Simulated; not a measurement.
**Preparing LaNbO4 (I4_1/a) as a host crystal**

Aim: the runs on the perfect crystal LaNbO4 (I4_1/a) that a defect calculation needs first.

Calculated with an electronic-structure code; plane-wave PAW DFT, LDA; single point of the host's primitive cell on a dense mesh, in the first sound run; inputs show where later runs differ.

### 1. Starting point

The structure is tetragonal, space group I4_1/a (No. 88). The conventional cell has a = 5.327 Å, b = 5.327 Å, c = 11.315 Å, α = 90.00°, β = 90.00°, γ = 90.00°. Nearest to La lie 8 O at 2.46 Å. Nearest to Nb lie 4 O at 1.86 Å. O has 1 Nb at 1.86 Å and 2 La at 2.46 Å nearest. Farther neighbours and most contacts between anions are not listed.

### 2. Primitive cell on a dense mesh

A dense mesh gives the host's converged energy, against which the supercell's sampling is tested.

The input, dense/input.yaml:

```yaml
crystal:
  lattice:
    - [-2.6634128982, 2.6634128982, 5.6574430435]
    - [2.6634128982, -2.6634128982, 5.6574430435]
    - [2.6634128982, 2.6634128982, -5.6574430435]
  atoms:
    - { symbol: La, position: [0.0, 0.0, 0.0] }
    - { symbol: La, position: [0.75, 0.25, 0.5] }
    - { symbol: Nb, position: [0.5, 0.5, 0.0] }
    - { symbol: Nb, position: [0.25, 0.75, 0.5] }
    - { symbol: O, position: [0.6515750928, 0.5803471462, 0.4094393592] }
    - { symbol: O, position: [0.3303471462, 0.4209077871, 0.4287720534] }
    - { symbol: O, position: [0.9921357336, 0.9015750928, 0.5712279466] }
    - { symbol: O, position: [0.1709077871, 0.2421357336, 0.5905606408] }
    - { symbol: O, position: [0.5790922129, 0.0078642664, 0.9094393592] }
    - { symbol: O, position: [0.7578642664, 0.3484249072, 0.9287720534] }
    - { symbol: O, position: [0.4196528538, 0.8290922129, 0.0712279466] }
    - { symbol: O, position: [0.0984249072, 0.6696528538, 0.0905606408] }
basis:
  ecutwfc: 420
  xc_grid: 2
hamiltonian:
  xc: lda
kpoints:
  mp_grid: { grid: [7, 7, 7] }
scf:
  occupations: { method: fermi_dirac, width: 0.01 }
  max_iter: 80
```

Run with:

```
$ dft run input.yaml --threads 4 --pin off --max-ram 7536MiB --backend cpu --events-out ev --progress --plain --runs-dir out
```

Numbers of over 12 decimals in the logs are rounded to 6 here.

The program printed:

```text
Engine: dft, x86_64-unknown-linux-gnu
Pseudopotentials: kind: paw
Pseudopotential: La, paw, valence charge 11, recommended cutoff 420 eV (normal), La.paw
Pseudopotential: Nb, paw, valence charge 13, recommended cutoff 420 eV (normal), Nb.paw
Pseudopotential: O, paw, valence charge 6, recommended cutoff 420 eV (normal), O.paw
Functional definition: SPW92
  exchange = slater_x
  correlation = pw_c
Crystal: 12 atoms, lattice volume = 160.530 Å³
Basis set: ecut = 420 eV, 3131 PW (Γ), exchange–correlation on 96×96×96 points (8 copies of the dense FFT grid, shifted against one another)
Bands: 60, of which v1, the nominal top of the filled ones, is band 48 counted from 1 (47 counted from 0)
Symmetry: 8 space group operations
Space group: I41/a (ITA 88), of the structure as read, at distance tolerance 5.4e-5 Å
k-points: 52 of 343
Non-local potential: La, projectors of the file, l = 0: 3, l = 1: 2, l = 2: 2, l = 3: 3
Non-local potential: Nb, projectors of the file, l = 0: 3, l = 1: 2, l = 2: 2, l = 3: 1
Non-local potential: O, projectors of the file, l = 0: 2, l = 1: 2, l = 2: 1
PAW form: soft (Blöchl's): semilocal exchange-correlation on the pseudo side does not see the compensation charge
PAW frozen core: La, regenerated for the run's functional, and the local potential with it (the file was generated under x = pbe(κ = 0.804, μ = 0.219515), c = pbe(β = 0.066725))
PAW frozen core: Nb, regenerated for the run's functional, and the local potential with it (the file was generated under x = pbe(κ = 0.804, μ = 0.219515), c = pbe(β = 0.066725))
PAW frozen core: O, regenerated for the run's functional, and the local potential with it (the file was generated under x = pbe(κ = 0.804, μ = 0.219515), c = pbe(β = 0.066725))
PAW one-centre angular grid: La, 590 points (default); XC on 64 Gauss nodes
PAW one-centre angular grid: Nb, 590 points (default); XC on 64 Gauss nodes
PAW one-centre angular grid: O, 110 points (default); XC on 64 Gauss nodes
Initial density: superposition of atomic densities (neutral atoms: chi_scale 0, normalization atom), corrected by the library's trained network
Initial wavefunctions: pseudopotential atomic-orbital guess
Functional: x = slater, c = lda
SCF iter   1: F=—  HF=-25497.967427 eV  |F-HF|=—  |Δ(HF+E_count)|=         —  Δρ=1.80e-2  dr2=4.92e-1  ethr=1.77e-3  ⟨swp⟩=7.1  Hψ=13584  notcnv=0
preconditioner: auto → Resta (q_TF=auto, 2.504 Å⁻¹)  ε∞=5.8  [insulator: Δε(μ)=3.918 eV  Ē_g=11.622 eV  σ=0.010 eV  W_gap=1.00  n_scr=36 (ndim 8)  ℏωp=25.5 eV  f_vac=0.025  D(μ)=0.00/eV (n_scr^D=0)  ε∞_Penn≈5.8]
SCF iter   2: F=—  HF=-25497.867383 eV  |F-HF|=—  |Δ(HF+E_count)|=   1.00e-1  Δρ=6.68e-3  dr2=4.67e-2  ethr=5.12e-4  ⟨swp⟩=2.8  Hψ=5753  notcnv=0  defer=410
SCF iter   3: F=—  HF=-25497.858095 eV  |F-HF|=—  |Δ(HF+E_count)|=   9.29e-3  Δρ=2.57e-3  dr2=6.49e-3  ethr=4.86e-5  ⟨swp⟩=2.7  Hψ=4220  notcnv=0  defer=150
automatic band count: iteration 3 solves 55 bands in place of 60: the levels show a gap, and the empty bands left out lie too high to hold charge; the band table lists the bands solved (type scf.n_extra_bands for more)
SCF iter   4: F=—  HF=-25497.856580 eV  |F-HF|=—  |Δ(HF+E_count)|=   1.51e-3  Δρ=4.20e-4  dr2=3.10e-4  ethr=6.76e-6  ⟨swp⟩=3.8  Hψ=4913  notcnv=0  defer=150
SCF iter   5: F=—  HF=-25497.856552 eV  |F-HF|=—  |Δ(HF+E_count)|=   2.81e-5  Δρ=8.76e-5  dr2=1.55e-5  ethr=3.22e-7  ⟨swp⟩=2.6  Hψ=5236  notcnv=0  defer=150
SCF iter   6: F=—  HF=-25497.856643 eV  |F-HF|=—  |Δ(HF+E_count)|=   9.08e-5  Δρ=1.59e-5  dr2=4.55e-7  ethr=1.62e-8  ⟨swp⟩=2.2  Hψ=4549  notcnv=0  defer=150
SCF iter   7: F=-25497.856643 eV  HF=-25497.856643 eV  |F-HF|=4.00e-9  |Δ(HF+E_count)|=   1.39e-7  Δρ=3.30e-6  dr2=2.05e-8  ethr=1.67e-10  ⟨swp⟩=3.0  Hψ=5829  notcnv=0
SCF 1 converged in 7 iterations: F = -25497.856643 eV  dr2 = 2.05e-8
  greatest PAW one-centre occupation: 0.998 electrons in one spin orbital (limit 2), on the Nb atom at site 3 (counted from 0), in its partial waves of l = 0
SCF converged after 7 iterations
Free energy (F): -25497.856643 eV
Harris-Foulkes:  -25497.856643 eV  (|F-HF|=4.00e-9)
Internal energy: -25497.856643 eV  (E = F + TS)
E sigma→0 (E₀):  -25497.856643 eV
Fermi energy:    11.099247 eV
--- Per-component energies (eV) ---
  E_band       = -331.688526
  E_kinetic    = 2575.346989
  E_local      = -5251.292143  (includes V_loc(G=0)·N_el)
  E_nonlocal   = 840.977485
  E_hartree    = 1811.873989
  E_xc         = -1209.046615
  E_vxc        = -1470.308537  (∫ρ·V_xc dr)
  E_paw        = -17594.452475  (= ΣΔE_a)
  E_vpaw       = -650.178062  (= ΣTr[D̂ρ^β])
  E_aug_tail   = 0.019985  (compensation charges beyond the density's cutoff)
  E_ewald      = -6673.556052
  E_core_change = 2.272193  (= ΣΔE_core)
  E_smearing   = -0.000000  (= −TS)
  E_closure    = -0.000000  (closes the sum)
  Σ components = -25497.856643   (vs F -25497.856643, Δ=0.00e0)
```

It took 3.2 s on 4 threads of Intel Xeon 6975P-C (Granite Rapids), shared host; peak memory 0.96 GiB.

Reading the cycles: dr2 is the Hartree energy of the density residual (eV), the measure of convergence; HF is the Harris–Foulkes estimate of the energy, which meets the free energy F at convergence.

### 3. Self-consistent run

This step: plane-wave PAW DFT, LDA; single point of the defect-free supercell, a test of its k-points.

System of this step: LaNbO4 (I4_1/a). The cell holds 48 atoms: 8 La, 8 Nb and 32 O. Its edges and angles: a = 7.533 Å, b = 7.533 Å, c = 11.315 Å, α = 90.0°, β = 90.0°, γ = 90.0°.

The input, pristine.sampling/input.yaml:

```yaml
crystal:
  lattice:
    - [5.3268257964, 5.3268257964, 0.0]
    - [-5.3268257964, 5.3268257964, 0.0]
    - [0.0, 0.0, 11.3148860869]
  atoms:
    - { symbol: La, position: [0.0, 0.0, 0.0] }
    - { symbol: La, position: [0.0, 0.5, 0.5] }
    - { symbol: La, position: [0.5, 0.0, 0.5] }
    - { symbol: La, position: [0.5, 0.5, 0.0] }
    - { symbol: La, position: [0.25, 0.25, 0.25] }
    - { symbol: La, position: [0.25, 0.75, 0.75] }
    - { symbol: La, position: [0.75, 0.25, 0.75] }
    - { symbol: La, position: [0.75, 0.75, 0.25] }
    - { symbol: Nb, position: [0.0, 0.0, 0.5] }
    - { symbol: Nb, position: [0.0, 0.5, 0.0] }
    - { symbol: Nb, position: [0.5, 0.0, 0.0] }
    - { symbol: Nb, position: [0.5, 0.5, 0.5] }
    - { symbol: Nb, position: [0.25, 0.25, 0.75] }
    - { symbol: Nb, position: [0.25, 0.75, 0.25] }
    - { symbol: Nb, position: [0.75, 0.25, 0.25] }
    - { symbol: Nb, position: [0.75, 0.75, 0.75] }
    - { symbol: O, position: [0.2047196796, 0.0356139733, 0.4112414399] }
    - { symbol: O, position: [0.2047196796, 0.5356139733, 0.9112414399] }
    - { symbol: O, position: [0.7047196796, 0.0356139733, 0.9112414399] }
    - { symbol: O, position: [0.7047196796, 0.5356139733, 0.4112414399] }
    - { symbol: O, position: [0.2143860267, 0.4547196796, 0.6612414399] }
    - { symbol: O, position: [0.2143860267, 0.9547196796, 0.1612414399] }
    - { symbol: O, position: [0.7143860267, 0.4547196796, 0.1612414399] }
    - { symbol: O, position: [0.7143860267, 0.9547196796, 0.6612414399] }
    - { symbol: O, position: [0.2856139733, 0.0452803204, 0.6612414399] }
    - { symbol: O, position: [0.2856139733, 0.5452803204, 0.1612414399] }
    - { symbol: O, position: [0.7856139733, 0.0452803204, 0.1612414399] }
    - { symbol: O, position: [0.7856139733, 0.5452803204, 0.6612414399] }
    - { symbol: O, position: [0.2952803204, 0.4643860267, 0.4112414399] }
    - { symbol: O, position: [0.2952803204, 0.9643860267, 0.9112414399] }
    - { symbol: O, position: [0.7952803204, 0.4643860267, 0.9112414399] }
    - { symbol: O, position: [0.7952803204, 0.9643860267, 0.4112414399] }
    - { symbol: O, position: [0.4547196796, 0.2856139733, 0.8387585601] }
    - { symbol: O, position: [0.4547196796, 0.7856139733, 0.3387585601] }
    - { symbol: O, position: [0.9547196796, 0.2856139733, 0.3387585601] }
    - { symbol: O, position: [0.9547196796, 0.7856139733, 0.8387585601] }
    - { symbol: O, position: [0.4643860267, 0.2047196796, 0.0887585601] }
    - { symbol: O, position: [0.4643860267, 0.7047196796, 0.5887585601] }
    - { symbol: O, position: [0.9643860267, 0.2047196796, 0.5887585601] }
    - { symbol: O, position: [0.9643860267, 0.7047196796, 0.0887585601] }
    - { symbol: O, position: [0.0356139733, 0.2952803204, 0.0887585601] }
    - { symbol: O, position: [0.0356139733, 0.7952803204, 0.5887585601] }
    - { symbol: O, position: [0.5356139733, 0.2952803204, 0.5887585601] }
    - { symbol: O, position: [0.5356139733, 0.7952803204, 0.0887585601] }
    - { symbol: O, position: [0.0452803204, 0.2143860267, 0.8387585601] }
    - { symbol: O, position: [0.0452803204, 0.7143860267, 0.3387585601] }
    - { symbol: O, position: [0.5452803204, 0.2143860267, 0.3387585601] }
    - { symbol: O, position: [0.5452803204, 0.7143860267, 0.8387585601] }
basis:
  ecutwfc: 420
  xc_grid: 2
hamiltonian:
  xc: lda
kpoints:
  mp_grid: { grid: [1, 1, 1] }
scf:
  occupations: { method: fermi_dirac, width: 0.01 }
  max_iter: 80
```

The program printed:

```text
[...]
Crystal: 48 atoms, lattice volume = 642.121 Å³
Basis set: ecut = 420 eV, 12541 PW (Γ), exchange–correlation on 108×108×160 points (8 copies of the dense FFT grid, shifted against one another)
Bands: 240, of which v1, the nominal top of the filled ones, is band 192 counted from 1 (191 counted from 0)
Symmetry: 32 space group operations
[...]
k-points: 1
[...]
SCF iter   1: F=—  HF=-101990.288387 eV  |F-HF|=—  |Δ(HF+E_count)|=         —  Δρ=1.66e-2  dr2=1.59e0  ethr=1.77e-3  ⟨swp⟩=6.0  Hψ=1000  notcnv=0
[...]
SCF iter   7: F=-101989.918404 eV  HF=-101989.918404 eV  |F-HF|=3.04e-8  |Δ(HF+E_count)|=   6.27e-7  Δρ=4.00e-6  dr2=1.15e-7  ethr=1.67e-10  ⟨swp⟩=3.0  Hψ=539  notcnv=0
SCF 1 converged in 7 iterations: F = -101989.918404 eV  dr2 = 1.15e-7
[...]
SCF converged after 7 iterations
Free energy (F): -101989.918404 eV
[...]
Internal energy: -101989.918404 eV  (E = F + TS)
E sigma→0 (E₀):  -101989.918404 eV
Fermi energy:    11.106799 eV
[...]
```

The job ended after 1.4 s (4 threads; peak memory 0.93 GiB).

This step gave:

```yaml
energy_over_dense_mesh: 0.03142 eV/atom
```

(Continued in part 2 of 3.)

[Logs are printed without paths, hosts, clocks, repeated set-up lines and the standing remarks that a program may print on its own settings, such as how far it seeks lower states.]

[Hosts, paths, dates, database ids (printed as entryN), source tags and the programs' standing remarks are cut or masked in the printed files.]

[Runs of the host that timed out are not shown.]

[For some hosts the program warned that the k-mesh of the response run may be too coarse for force constants and the static dielectric constant; such warnings are not always shown.]
